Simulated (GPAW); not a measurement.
**A GW run on NaHO (R3m) in GPAW, with inputs changed**

Aim: change inputs of a GW run on NaHO (R3m) and see what moves.

Method: LDA and many-body steps on it, plane waves, in GPAW 26.7.0.

Most raw output is cut from this account.

## Step 1: Set-up

It takes space group R3m (No. 160, trigonal). Conventional cell: a = 3.811 Å, b = 3.811 Å, c = 7.622 Å, α = 90.00°, β = 90.00°, γ = 120.00°. Nearest to Na lie 3 H at 2.26 Å and 6 O at 2.44 to 2.65 Å. Nearest to H lie 1 O at 0.97 Å and 3 Na at 2.26 Å. Nearest to O lie 1 H at 0.97 Å and 6 Na at 2.44 to 2.65 Å. Farther neighbours and most contacts between anions are not listed.

Structure file:

```cif
data_structure
_symmetry_space_group_name_H-M 'R3m:H'
_symmetry_Int_Tables_number 160
_cell_length_a 3.8113
_cell_length_b 3.8113
_cell_length_c 7.6215
_cell_angle_alpha 90.000
_cell_angle_beta 90.000
_cell_angle_gamma 120.000
_cell_volume 95.88
loop_
_atom_site_label
_atom_site_type_symbol
_atom_site_symmetry_multiplicity
_atom_site_Wyckoff_symbol
_atom_site_fract_x
_atom_site_fract_y
_atom_site_fract_z
_atom_site_occupancy
Na1 Na 3 a 0.33333 0.66667 0.68070 1
H1 H 3 a 0.33333 0.66667 0.27997 1
O1 O 3 a 0.33333 0.66667 0.15254 1
```

The cell and positions are those that the Materials Project relaxed with its own functionals (PBE, PBE+U or r2SCAN), kept fixed.

## Step 2: Base

This step: GPAW 26.7.0; G0W0 on LDA, plane waves, PAW.

Now the one-shot GW correction: screening in the RPA, then the self-energy of the levels asked for.

run.py reads:

```python
import json
import numpy as np
from gpaw.mpi import world
from gpaw.response.g0w0 import G0W0

gw = G0W0('full.gpw',
    filename='gw',
    kpts=[0],
    bands=(5, 9),
    ecut=60,
    nbands=33,
    integrate_gamma='WS',
    ppa=True)
gw.calculate()
res = {mode: {k: v for k, v in r.items() if k != 'sigma_eskwn'}
       for mode, r in gw.all_results.items()}

if world.rank == 0:
    with open('result.json', 'w') as f:
        json.dump(res, f, default=lambda x: x.tolist())
```

Launch:

```console
$ mpirun -n 4 gpaw python run.py
```

The job ended after 7.4 s (4 MPI ranks of Arm Neoverse V1, shared host; peak memory 1 GiB).

This step gave:

* G0W0 gap on the points computed: 5.788 eV
* least direct G0W0 gap on the computed points: 5.788 eV
* Z at the valence top: 0.7940
* Z at the conduction bottom: 0.8651
* starting gap on the mesh: 3.081 eV
* k of the valence top: 0, 0, 0
* k of the conduction bottom: 0, 0, 0

The gap on the mesh goes from 3.08 eV to 5.79 eV, a correction of +2.71 eV.

## Step 3: Fit frequency of the plasmon pole

Changes to run.py since step 2:

```diff
@@ -9,6 +9,7 @@
     bands=(5, 9),
-    ecut=60,
-    nbands=33,
+    ecut=80,
+    nbands=51,
     integrate_gamma='WS',
-    ppa=True)
+    ppa=True,
+    E0=5.0)
 gw.calculate()
```

Launch:

```console
$ mpirun -n 4 gpaw python run.py
```

Elapsed: 9.6 s, on 4 MPI ranks; peak memory 1 GiB; 38 s of CPU time.

This step gave:

```
G0W0 gap on the points computed              : 5.670 eV
least direct G0W0 gap on the computed points : 5.670 eV
Z at the valence top                         : 0.7387
Z at the conduction bottom                   : 0.8280
starting gap on the mesh                     : 3.081 eV
k of the valence top                         : 0, 0, 0
k of the conduction bottom                   : 0, 0, 0
```

Against G0W0 in GPAW (4×4×4 mesh, 33 bands, screening to 60 eV, Godby-Needs plasmon pole), the gap moves by −0.118 eV.

## Step 4: Bands and relbands together

Changes to run.py since step 3:

```diff
@@ -13,3 +13,3 @@
     ppa=True,
-    E0=5.0)
+    relbands=(-1, 1))
 gw.calculate()
```

Launch:

```console
$ mpirun -n 4 gpaw python run.py
```

The job ended after 12 s (4 MPI ranks; peak memory 0.63 GiB).

The run stopped with an error after 12 s.

The program's words: ValueError: Use bands or relbands!

The fault put into this input: bands and relbands together.

## Step 5: Side by side

Times are wall times on 4 MPI ranks of Arm Neoverse V1, shared host, good to a factor of about two.

| run | mesh | bands | screening cutoff (eV) | DFT gap (eV) | gap on the mesh (eV) | direct (eV) | time |
| --- | --- | --- | --- | --- | --- | --- | --- |
| base | 4×4×4 | 33 | 60 | 3.081 | 5.788 | 5.788 | 7.4 s |
| fit frequency of the plasmon pole | 4×4×4 | 51 | 80 | 3.081 | 5.670 | 5.670 | 9.6 s |

## Step 6: Results

```yaml
base: 5.788 eV
fit_frequency_of_the_plasmon_pole: 5.670 eV
known_limits: not at the basis limit; coarse k mesh
```

What this shows: Fit frequency of the plasmon pole: −0.118 eV against base (keys changed: ecut_chi, nbands and E0; the shift is their joint effect). Bands and cutoff are finite, so the gap is not at the basis limit. The miss can reach some tenths of an eV and take either sign; the mesh is an error of its own. These stock PAW sets were not made for GW. In the G0W0 runs levels were corrected at 1 k point alone, so a gap called «on the mesh» is the least over those, and an edge elsewhere would be missed. The 4×4×4 mesh is coarse for this cell, which bears on the long-range parts of exchange and screening.

[Paths, hosts, dates, memory and timing lines, banners, echoed tables and standing remarks are left out of the program output.]

[Logs are printed without paths, hosts, clocks, repeated set-up lines and the standing remarks that a program may print on its own settings, such as how far it seeks lower states.]

[Runs of the session that timed out or met a known fault of the program may be left out.]

[Hosts, paths, dates, database ids (printed as entryN), source tags and the programs' standing remarks are cut or masked in the printed files.]
